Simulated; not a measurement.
# O_i (8-fold void) in SiO2 (P3_221), charge −1

Wanted: the geometry of O_i (8-fold void) at charge −1 in SiO2 (P3_221), and the states that it brings. We take a cell of 72 host atoms with 1 O put in.

Main program and level: unnamed code; plane-wave PAW DFT, PBEsol; relaxation and single points of a defect supercell at fixed charge in a uniform background.

### 1. Starting point

The cell holds 73 atoms: 24 Si and 49 O. Cell: a = 9.896 Å, b = 9.896 Å, c = 10.882 Å, α = 90.0°, β = 90.0°, γ = 120.0°. It derives from SiO2 (space group P3_221). Nearest the centre at fractional (1.000, 0.174, 0.417): O73 at 0.00 Å, O53 at 2.28 Å, O4 at 2.28 Å, O59 at 2.28 Å, O7 at 2.28 Å, O15 at 2.39 Å, O45 at 2.39 Å, Si11 at 2.48 Å. The cell carries charge −1.

Coordinates:

```xyz
73
Lattice="9.8965 0.0000 0.0000 -4.9482 8.5706 0.0000 0.0000 0.0000 10.8825" Properties=species:S:1:pos:R:3 pbc="T T T"
Si   -1.1635    2.0152    1.8137
Si    1.3106    2.2701    0.0000
Si    2.3270    0.0000    3.6275
O    -1.0939    3.1405    2.9817
O     0.7926    3.6624    4.7954
O     0.3013    1.7677    1.1679
O     1.3802    1.1448    4.2733
O     2.7754    2.5176    0.6458
O     3.2668    0.6229    2.4595
Si   -1.1635    2.0152    7.2550
Si    1.3106    2.2701    5.4412
Si    2.3270    0.0000    9.0687
O    -1.0939    3.1405    8.4229
O     0.7926    3.6624   10.2367
O     0.3013    1.7677    6.6092
O     1.3802    1.1448    9.7145
O     2.7754    2.5176    6.0870
O     3.2668    0.6229    7.9008
Si   -3.6376    6.3005    1.8137
Si   -1.1635    6.5554    0.0000
Si   -0.1471    4.2853    3.6275
O    -3.5680    7.4258    2.9817
O    -1.6815    7.9477    4.7954
O    -2.1728    6.0530    1.1679
O    -1.0939    5.4301    4.2733
O     0.3013    6.8029    0.6458
O     0.7926    4.9082    2.4595
Si   -3.6376    6.3005    7.2550
Si   -1.1635    6.5554    5.4412
Si   -0.1471    4.2853    9.0687
O    -3.5680    7.4258    8.4229
O    -1.6815    7.9477   10.2367
O    -2.1728    6.0530    6.6092
O    -1.0939    5.4301    9.7145
O     0.3013    6.8029    6.0870
O     0.7926    4.9082    7.9008
Si    3.7848    2.0152    1.8137
Si    6.2589    2.2701    0.0000
Si    7.2752    0.0000    3.6275
O     3.8543    3.1405    2.9817
O     5.7409    3.6624    4.7954
O     5.2495    1.7677    1.1679
O     6.3284    1.1448    4.2733
O     7.7236    2.5176    0.6458
O     8.2150    0.6229    2.4595
Si    3.7848    2.0152    7.2550
Si    6.2589    2.2701    5.4412
Si    7.2752    0.0000    9.0687
O     3.8543    3.1405    8.4229
O     5.7409    3.6624   10.2367
O     5.2495    1.7677    6.6092
O     6.3284    1.1448    9.7145
O     7.7236    2.5176    6.0870
O     8.2150    0.6229    7.9008
Si    1.3106    6.3005    1.8137
Si    3.7848    6.5554    0.0000
Si    4.8011    4.2853    3.6275
O     1.3802    7.4258    2.9817
O     3.2668    7.9477    4.7954
O     2.7754    6.0530    1.1679
O     3.8543    5.4301    4.2733
O     5.2495    6.8029    0.6458
O     5.7409    4.9082    2.4595
Si    1.3106    6.3005    7.2550
Si    3.7848    6.5554    5.4412
Si    4.8011    4.2853    9.0687
O     1.3802    7.4258    8.4229
O     3.2668    7.9477   10.2367
O     2.7754    6.0530    6.6092
O     3.8543    5.4301    9.7145
O     5.2495    6.8029    6.0870
O     5.7409    4.9082    7.9008
O     9.0367    1.4892    4.5344
```

The host's dielectric constants go in as inputs: (2.49, 2.49, 2.52) for the electrons alone, (4.63, 4.63, 4.85) with the ions, from a response run on this crystal (DFPT, PBEsol) at that run's own cell.

The cell's shortest repeat is 9.9 Å.

Spin is on, and the cell's moment is fixed at 1 μB.

### 2. Relaxing the atoms, PBEsol

Random displacements of about 0.05 Å break the site symmetry at the start, so that the relaxation can reach a distorted minimum if there is one. Forces are taken at one point at (¼, ¼, ¼). The cell holds 1 electron more than the neutral one, with a uniform background that keeps it neutral on the whole. The electron count is odd, so at least one spin is unpaired; this run locks the moment at 1 μB.

qm1_M1.relax/input.yaml

```yaml
crystal:
  lattice:
    - [4.94823701, 0.0, 0.0]
    - [-2.4741185, 4.28529895, 0.0]
    - [0.0, 0.0, 5.44124108]
  atoms:
    - { symbol: Si, position: [0.0, 0.47026278, 0.33333333] }
    - { symbol: Si, position: [0.52973722, 0.52973722, 0.0] }
    - { symbol: Si, position: [0.47026278, 0.0, 0.66666667] }
    - { symbol: O, position: [0.14535761, 0.73286517, 0.54798097] }
    - { symbol: O, position: [0.58750755, 0.85464239, 0.8813143] }
    - { symbol: O, position: [0.26713483, 0.41249245, 0.21464764] }
    - { symbol: O, position: [0.41249245, 0.26713483, 0.78535236] }
    - { symbol: O, position: [0.85464239, 0.58750755, 0.1186857] }
    - { symbol: O, position: [0.73286517, 0.14535761, 0.45201903] }
  supercell: [2, 2, 2]
  defects:
    - { interstitial: { symbol: O, position: [1.0, 0.173757, 0.416667] } }
total_charge: -1
basis:
  ecutwfc: 420
  xc_grid: 2
hamiltonian:
  xc: pbesol
  pseudopotentials: { kind: paw, paw: { folder: soft_1 }, xc_functional: pbe }
kpoints:
  mp_grid: { grid: [1, 1, 1], shift: [0.25, 0.25, 0.25] }
magnetization:
  spin_polarized: true
  initial_magnetization: 1
  spin_locking: { lock_magnetization: hard }
scf:
  occupations: { method: fixed }
  max_iter: 80
output:
  forces: true
  charged_corrections: { epsilon: [2.49, 2.49, 2.52], static_epsilon: [4.63, 4.63, 4.85] }
relax:
  f_tol: 0.02
  max_steps: 80
  random_displacement: { amplitude: 0.05, seed: 794 }
checkpoint:
  write: "../qm1_M1.relax.run"
  compress: false
  write_wavefunctions: true
  write_every: 100000
```

On the command line:

```sh
$ dft run input.yaml --threads 4 --pin off --max-ram 7536MiB --backend cpu --events-out ev --progress --plain --runs-dir out
```

Numbers of over 12 decimals in the logs are rounded to 6 here.

Output:

```text
[... repeated set-up lines and file paths are left out, and long positions are rounded to six places ...]
Engine: dft, aarch64-unknown-linux-gnu
Pseudopotentials: kind: paw
Pseudopotential: Si, paw, valence charge 4, recommended cutoff 420 eV (normal), soft_1/Si.paw
Pseudopotential: O, paw, valence charge 6, recommended cutoff 420 eV (normal), soft_1/O.paw
Functional definition: PBEsol
  exchange = pbesol_x
  correlation = pbesol_c
Crystal: 73 atoms, lattice volume = 923.038 Å³
Basis set: ecut = 420 eV, 18049 PW (Γ), exchange–correlation on 144×144×150 points (8 copies of the dense FFT grid, shifted against one another)
Bands: 269, of which v1, the nominal top of the filled ones, is band 196 counted from 1 (195 counted from 0)
Symmetry: 1 space group operations
k-points: 1
Non-local potential: Si, projectors of the file, l = 0: 2, l = 1: 2, l = 2: 1
Non-local potential: O, projectors of the file, l = 0: 2, l = 1: 2, l = 2: 1
PAW form: soft (Blöchl's): semilocal exchange-correlation on the pseudo side does not see the compensation charge
PAW frozen core: Si, regenerated for the run's functional, and the local potential with it (the file was generated under x = pbe(κ = 0.804, μ = 0.219515), c = pbe(β = 0.066725))
PAW frozen core: O, regenerated for the run's functional, and the local potential with it (the file was generated under x = pbe(κ = 0.804, μ = 0.219515), c = pbe(β = 0.066725))
PAW one-centre angular grid: Si, 110 points (default); XC on 64 Gauss nodes
PAW one-centre angular grid: O, 110 points (default); XC on 64 Gauss nodes
Initial density: superposition of atomic densities (chi_scale 0.1, normalization cell, long waves kept (reshape's long-wave potential 0.20 eV rms))
Starting moments: Σ|m| = 1 μB on 73 of 73 sites
Initial wavefunctions: pseudopotential atomic-orbital guess
Functional: x = pbesol(κ = 0.804, μ = 0.123457), c = pbesol(β = 0.046)
SCF iter   1: F=—  HF=-42496.436797 eV  |F-HF|=—  |Δ(HF+E_count)|=         —  Δρ=6.11e-2 (↑5.96e-2 ↓6.11e-2)  dr2=1.18e2  dr2_m=1.11e0  M=1.000 μB ∫|m|=1.049 μB  β_m=0.30  ethr=3.10e-3  ⟨swp⟩=5.0  Hψ=1752  notcnv=0  defer=138
preconditioner: auto → Resta (q_TF=auto, 2.364 Å⁻¹)  ε∞=2.9  [insulator: Δε(μ)=0.115 eV  Ē_g=17.641 eV  n_scr=212 (ndim 8)  ℏωp=24.2 eV  f_vac=0.006  ε∞_Penn≈2.9]
spin=Collinear: Resta preconditioning applied to the charge; magnetization (m = ρ↑ − ρ↓) channel mixes plain (no charge-response kernel on spin).
SCF iter   2: F=—  HF=-42470.310196 eV  |F-HF|=—  |Δ(HF+E_count)|=    2.61e1  Δρ=3.00e-2 (↑2.86e-2 ↓3.00e-2)  dr2=2.68e1  dr2_m=5.62e-1  M=1.000 μB ∫|m|=1.047 μB  β_m=0.42  ethr=3.10e-3  ⟨swp⟩=3.0  Hψ=955  notcnv=0  defer=143
SCF iter   3: F=—  HF=-42464.696277 eV  |F-HF|=—  |Δ(HF+E_count)|=    5.61e0  Δρ=1.30e-2 (↑1.23e-2 ↓1.30e-2)  dr2=2.62e0  dr2_m=1.18e-1  M=1.000 μB ∫|m|=1.066 μB  β_m=0.67  ethr=3.10e-3  ⟨swp⟩=3.0  Hψ=799  notcnv=0  defer=143
SCF iter   4: F=—  HF=-42464.676294 eV  |F-HF|=—  |Δ(HF+E_count)|=   2.00e-2  Δρ=1.98e-3 (↑1.98e-3 ↓1.45e-3)  dr2=1.00e-1  dr2_m=1.92e-3  M=1.000 μB ∫|m|=1.092 μB  β_m=0.65  ethr=6.69e-4  ⟨swp⟩=2.0  Hψ=853  notcnv=0  defer=143
SCF iter   5: F=—  HF=-42464.694118 eV  |F-HF|=—  |Δ(HF+E_count)|=   1.78e-2  Δρ=1.04e-3 (↑6.59e-4 ↓1.04e-3)  dr2=2.11e-2  dr2_m=9.72e-4  M=1.000 μB ∫|m|=1.107 μB  β_m=0.72  ethr=2.57e-5  ⟨swp⟩=3.5  Hψ=783  notcnv=0  defer=143
SCF iter   6: F=—  HF=-42464.710096 eV  |F-HF|=—  |Δ(HF+E_count)|=   1.60e-2  Δρ=4.62e-4 (↑3.09e-4 ↓4.62e-4)  dr2=3.15e-3  dr2_m=3.78e-4  M=1.000 μB ∫|m|=1.105 μB  β_m=0.86  ethr=5.39e-6  ⟨swp⟩=3.0  Hψ=784  notcnv=0  defer=143
SCF iter   7: F=—  HF=-42464.713795 eV  |F-HF|=—  |Δ(HF+E_count)|=   3.70e-3  Δρ=3.82e-4 (↑2.26e-4 ↓3.82e-4)  dr2=1.59e-3  dr2_m=2.44e-4  M=1.000 μB ∫|m|=1.107 μB  β_m=0.78  ethr=8.07e-7  ⟨swp⟩=3.0  Hψ=755  notcnv=0  defer=143
SCF iter   8: F=—  HF=-42464.713859 eV  |F-HF|=—  |Δ(HF+E_count)|=   6.38e-5  Δρ=2.59e-4 (↑5.27e-5 ↓2.59e-4)  dr2=2.24e-4  dr2_m=1.68e-4  M=1.000 μB ∫|m|=1.107 μB  β_m=0.89  ethr=4.06e-7  ⟨swp⟩=2.0  Hψ=734  notcnv=0  defer=143
SCF iter   9: F=—  HF=-42464.714138 eV  |F-HF|=—  |Δ(HF+E_count)|=   2.79e-4  Δρ=1.37e-4 (↑4.61e-5 ↓1.37e-4)  dr2=9.81e-5  dr2_m=4.51e-5  M=1.000 μB ∫|m|=1.107 μB  β_m=0.95  ethr=5.74e-8  ⟨swp⟩=3.0  Hψ=889  notcnv=0  defer=143
SCF iter  10: F=—  HF=-42464.714263 eV  |F-HF|=—  |Δ(HF+E_count)|=   1.25e-4  Δρ=8.11e-5 (↑6.51e-5 ↓8.11e-5)  dr2=1.13e-4  dr2_m=6.41e-6  M=1.000 μB ∫|m|=1.107 μB  β_m=0.81  ethr=2.51e-8  ⟨swp⟩=3.0  Hψ=1010  notcnv=0  defer=143
SCF iter  11: F=—  HF=-42464.714256 eV  |F-HF|=—  |Δ(HF+E_count)|=   6.59e-6  Δρ=2.55e-5 (↑1.49e-5 ↓2.55e-5)  dr2=7.45e-6  dr2_m=1.22e-6  M=1.000 μB ∫|m|=1.107 μB  β_m=0.91  ethr=2.56e-9  ⟨swp⟩=3.0  Hψ=2009  notcnv=0
SCF iter  12: F=-42464.714270 eV  HF=-42464.714271 eV  |F-HF|=7.98e-7  |Δ(HF+E_count)|=   1.44e-5  Δρ=9.33e-6 (↑8.22e-6 ↓9.33e-6)  dr2=1.83e-6  dr2_m=5.17e-8  M=1.000 μB ∫|m|=1.107 μB  ethr=1.91e-9  ⟨swp⟩=4.5  Hψ=1526  notcnv=0
SCF 1 converged in 12 iterations: F = -42464.714270 eV  dr2 = 1.83e-6
  greatest PAW one-centre occupation: 0.884 electrons in one spin orbital (limit 2), on the O atom at site 72 (counted from 0), in its partial waves of l = 0
relax step   1: F+E_penalty+E_count = -42464.71426975 eV  Δ(F+E_penalty+E_count) = +0.000e0 eV  max|allowed force component| = 4.729e0 eV/Å  Δτ_max = 0.0000 Å  (12 SCF iters, dr2 threshold 1.00e-5 eV, accepted)
[... the SCF cycles and remarks between the steps are left out from here to the last step ...]
relax step   2: F+E_penalty+E_count = -42466.99290224 eV  Δ(F+E_penalty+E_count) = -2.279e0 eV  max|allowed force component| = 3.830e0 eV/Å  Δτ_max = 0.1024 Å  (8 SCF iters, dr2 threshold 1.00e-4 eV, accepted)
relax step   3: F+E_penalty+E_count = -42469.08603723 eV  Δ(F+E_penalty+E_count) = -2.093e0 eV  max|allowed force component| = 8.807e-1 eV/Å  Δτ_max = 0.1940 Å  (8 SCF iters, dr2 threshold 1.00e-4 eV, accepted)
relax step   4: F+E_penalty+E_count = -42469.56803524 eV  Δ(F+E_penalty+E_count) = -4.820e-1 eV  max|allowed force component| = 5.128e-1 eV/Å  Δτ_max = 0.2000 Å  (9 SCF iters, dr2 threshold 4.85e-5 eV, accepted)
relax step   5: F+E_penalty+E_count = -42469.74715642 eV  Δ(F+E_penalty+E_count) = -1.791e-1 eV  max|allowed force component| = 7.856e-1 eV/Å  Δτ_max = 0.0982 Å  (8 SCF iters, dr2 threshold 1.64e-5 eV, accepted)
relax step   6: F+E_penalty+E_count = -42469.77091087 eV  Δ(F+E_penalty+E_count) = -2.375e-2 eV  max|allowed force component| = 1.328e0 eV/Å  Δτ_max = 0.1323 Å  (7 SCF iters, dr2 threshold 1.00e-4 eV, accepted)
[...]
relax step  14: F+E_penalty+E_count = -42470.14110925 eV  Δ(F+E_penalty+E_count) = -2.659e-2 eV  max|allowed force component| = 4.510e-1 eV/Å  Δτ_max = 0.1372 Å  (7 SCF iters, dr2 threshold 1.47e-5 eV, accepted)
relax step  15: F+E_penalty+E_count = -42470.20582379 eV  Δ(F+E_penalty+E_count) = -6.471e-2 eV  max|allowed force component| = 5.088e-1 eV/Å  Δτ_max = 0.2000 Å  (7 SCF iters, dr2 threshold 9.39e-5 eV, accepted)
relax step  16: F+E_penalty+E_count = -42470.28075568 eV  Δ(F+E_penalty+E_count) = -7.493e-2 eV  max|allowed force component| = 2.140e-1 eV/Å  Δτ_max = 0.1963 Å  (7 SCF iters, dr2 threshold 1.00e-4 eV, accepted)
relax step  17: F+E_penalty+E_count = -42470.33844341 eV  Δ(F+E_penalty+E_count) = -5.769e-2 eV  max|allowed force component| = 3.099e-1 eV/Å  Δτ_max = 0.2000 Å  (8 SCF iters, dr2 threshold 8.10e-6 eV, accepted)
relax step  18: F+E_penalty+E_count = -42470.41735603 eV  Δ(F+E_penalty+E_count) = -7.891e-2 eV  max|allowed force component| = 4.002e-1 eV/Å  Δτ_max = 0.1953 Å  (8 SCF iters, dr2 threshold 1.70e-5 eV, accepted)
relax step  19: F+E_penalty+E_count = -42470.49210602 eV  Δ(F+E_penalty+E_count) = -7.475e-2 eV  max|allowed force component| = 6.958e-1 eV/Å  Δτ_max = 0.1954 Å  (7 SCF iters, dr2 threshold 1.00e-4 eV, accepted)
relax step  20: F+E_penalty+E_count = -42470.59123313 eV  Δ(F+E_penalty+E_count) = -9.913e-2 eV  max|allowed force component| = 3.522e-1 eV/Å  Δτ_max = 0.1174 Å  (7 SCF iters, dr2 threshold 1.00e-4 eV, accepted)
relax step  21: F+E_penalty+E_count = -42470.55862469 eV  Δ(F+E_penalty+E_count) = +3.261e-2 eV  max|allowed force component| = 5.886e-1 eV/Å  Δτ_max = 0.0892 Å  (7 SCF iters, dr2 threshold 3.18e-5 eV, rejected (line search))
relax step  22: F+E_penalty+E_count = -42470.61213540 eV  Δ(F+E_penalty+E_count) = -2.090e-2 eV  max|allowed force component| = 1.144e-1 eV/Å  Δτ_max = 0.0446 Å  (9 SCF iters, accepted)
relax step  23: F+E_penalty+E_count = -42470.61472273 eV  Δ(F+E_penalty+E_count) = -2.587e-3 eV  max|allowed force component| = 1.963e-2 eV/Å  Δτ_max = 0.0258 Å  (7 SCF iters, dr2 threshold 1.38e-6 eV, accepted)
iter 1 solved again at ethr=8.96e-11 eV; its pass at ethr=3.10e-3 eV (dr2=3.50e-7 eV) is discarded
SCF iter   1: F=—  HF=-42470.614723 eV  |F-HF|=—  |Δ(HF+E_count)|=         —  Δρ=3.55e-6 (↑3.44e-6 ↓3.55e-6)  dr2=3.51e-7  dr2_m=7.47e-9  M=1.000 μB ∫|m|=1.102 μB  β_m=0.30  ethr=8.96e-11  ⟨swp⟩=1.0  Hψ=1224  notcnv=0  defer=138
SCF iter   2: F=—  HF=-42470.614723 eV  |F-HF|=—  |Δ(HF+E_count)|=   4.89e-8  Δρ=2.22e-6 (↑2.09e-6 ↓2.22e-6)  dr2=1.51e-7  dr2_m=3.92e-9  M=1.000 μB ∫|m|=1.102 μB  β_m=0.52  ethr=8.96e-11  ⟨swp⟩=2.0  Hψ=677  notcnv=0  defer=138
SCF iter   3: F=-42470.614723 eV  HF=-42470.614723 eV  |F-HF|=3.57e-8  |Δ(HF+E_count)|=   1.23e-7  Δρ=8.34e-7 (↑7.72e-7 ↓8.34e-7)  dr2=2.97e-8  dr2_m=4.56e-10  M=1.000 μB ∫|m|=1.102 μB  ethr=2.56e-11  ⟨swp⟩=3.0  Hψ=1239  notcnv=0
SCF 24 converged in 3 iterations: F = -42470.614723 eV  dr2 = 2.97e-8
relax step  24: F+E_penalty+E_count = -42470.61472284 eV  Δ(F+E_penalty+E_count) = -1.168e-7 eV  max|allowed force component| = 1.958e-2 eV/Å  Δτ_max = 0.0000 Å  (3 SCF iters, accepted)
NSCF: frozen V_eff on 1 k-points
the band table was solved once a step of the walk had ended and its energy, with any forces and stress, was formed, with the checks that follow a solve (2934 applications of the Hamiltonian). They found nothing against the state; [...]
SCF converged after 3 iterations
Magnetization: 1.0000 μB (196.0000 up, 195.0000 down)
Absolute magnetization: 1.1027 μB (∫|ρ↑−ρ↓|, with the PAW one-centre terms)
Spin contamination: 0.0031 ħ² per cell (⟨S²⟩ above its minimum at these occupations)
Per-site moments (μB) at R_I (Å): [(-0.00211517, 0.683309), (-7.142660794108676e-5, 0.662020), (3.451426774731968e-5, 0.665410), [... 70 left out ...]
Free energy (F): -42470.614723 eV
Harris-Foulkes:  -42470.614723 eV  (|F-HF|=3.57e-8)
Internal energy: -42470.614723 eV  (E = F + TS)
E sigma→0 (E₀):  -42470.614723 eV
Fermi energy:    3.325149 (↑ 3.325149, ↓ 3.050424) eV
--- Per-component energies (eV) ---
  E_band       = -1705.575939
  E_kinetic    = 9474.747643
  E_local      = -23809.335813  (includes V_loc(G=0)·N_el)
  E_nonlocal   = 3114.470766
  E_hartree    = 8689.881899
  E_xc         = -4839.387232
  E_vxc        = -5635.842126  (∫ρ·V_xc dr)
  E_paw        = -19692.113409  (= ΣΔE_a)
  E_vpaw       = -2229.420891  (= ΣTr[D̂ρ^β])
  E_aug_tail   = 0.040746  (compensation charges beyond the density's cutoff)
  E_ewald      = -15411.405887
  E_core_change = 2.486565  (= ΣΔE_core)
  E_smearing   = -0.000000  (= −TS)
  E_closure    = 0.000000  (closes the sum)
  E_deformation_potential = -11.774479  (in the stress; not in F)
  Σ components = -42470.614723   (vs F -42470.614723, Δ=0.00e0)
--- Forces (eV/Å), atoms counted from 1 ---
  atom   1  Si     0.01282386     0.00225593     0.01535352
  atom   2  Si    -0.00412474    -0.00247672     0.00370675
  [... 1 atom left out ...]
  atom   4  O      0.00140653     0.00551921     0.00184111
  atom   5  O     -0.00007660     0.00359619    -0.00251375
  [... 1 atom left out ...]
  atom   7  O     -0.00062553    -0.00363595     0.00094580
  [... 3 atoms left out ...]
  atom  11  Si    -0.00452441     0.00629583     0.00148542
  [... 3 atoms left out ...]
  atom  15  O     -0.00081365     0.00109411     0.00503208
  [... 23 atoms left out ...]
  atom  39  Si     0.00697485     0.00533557     0.00983701
  [... 5 atoms left out ...]
  atom  45  O     -0.01958318    -0.00562314    -0.01577606
  [... 7 atoms left out ...]
  atom  53  O     -0.00000549     0.00322616     0.00088479
  [... 5 atoms left out ...]
  atom  59  O      0.00180647     0.00103341    -0.00668973
  [... 13 atoms left out ...]
  atom  73  O      0.01035088    -0.01768132     0.01096839
  max |Σ_I F_I| component: 4.14e-5 eV/Å
--- Charged-cell corrections in eV (Makov–Payne, q = -1.000 e, ε = [4.630, 4.630, 4.850]) ---
  F (periodic)     = -42470.614723  (uncorrected; the corrections below are reported, never added to it)
  E_corr1          = +0.446651  (monopole, q²α_M/2ε̄L, of the cell on which ε is isotropic)
  F Makov-Payne    = -42470.168071  (F + E_corr1; no measured alignment; for a localised charge, not one spread in a band: unchecked)
  no potential alignment in this run, which stands beside a crystal: run the host's input off dft write-host-input, and read the two finished runs by dft place-levels (neither reads a slab, a wire or a sheet, whose cell leaves a vacuum)
--- Band table (eV) ---
  k-point 0 ↑: bands = ["-16.8074", "-16.6785", "-16.6400", "-16.5801", [... 261 left out ...] "14.1410", "14.1929", "14.2284", "14.2608"]
  k-point 0 ↓: bands = ["-16.7982", "-16.6773", "-16.6087", "-16.5783", [... 261 left out ...] "14.1481", "14.1987", "14.2374", "14.2697"]
--- Relaxed structure (24 steps of the walk, 21 accepted, 0 SCFs on fresh bases) ---
  F+E_penalty+E_count = -42470.61472284 eV   max|allowed force component| = 1.958e-2 eV/Å
  atoms:
    - { symbol: Si, position: [-0.021220, 0.218806, 0.173331] }
    - { symbol: Si, position: [0.251576, 0.258531, 0.006745] }
    [... 1 atom left out ...]
    - { symbol: O, position: [0.063722, 0.367437, 0.271216] }
    - { symbol: O, position: [0.289088, 0.422651, 0.436404] }
    [... 1 atom left out ...]
    - { symbol: O, position: [0.218876, 0.131965, 0.398889] }
    [... 3 atoms left out ...]
    - { symbol: Si, position: [0.266314, 0.266143, 0.501569] }
    [... 3 atoms left out ...]
    - { symbol: O, position: [0.132646, 0.207668, 0.607129] }
    [... 23 atoms left out ...]
    - { symbol: Si, position: [0.747910, 0.004774, 0.331493] }
    [... 5 atoms left out ...]
    - { symbol: O, position: [0.784283, 0.084687, 0.177646] }
    [... 7 atoms left out ...]
    - { symbol: O, position: [0.925875, 0.296551, 0.562624] }
    [... 5 atoms left out ...]
    - { symbol: O, position: [0.769803, 0.925284, 0.462127] }
    [... 13 atoms left out ...]
    - { symbol: O, position: [-0.062630, 0.070826, 0.290155] }
```

It took 9 min on 4 threads of Arm Neoverse V2, shared host; peak memory 2.7 GiB; 35 min of CPU time.

(Continued in part 2 of 2.)

[Logs are printed without paths, hosts, clocks, repeated set-up lines and the standing remarks that a program may print on its own settings, such as how far it seeks lower states.]

[Hosts, paths, dates, database ids (printed as entryN), source tags and the programs' standing remarks are cut or masked in the printed files.]

[A defect's name tells the site on which it was built; relaxed atoms can leave that site.]

[For some hosts the program warned that the k-mesh of the response run may be too coarse for force constants and the static dielectric constant; such warnings are not shown here.]
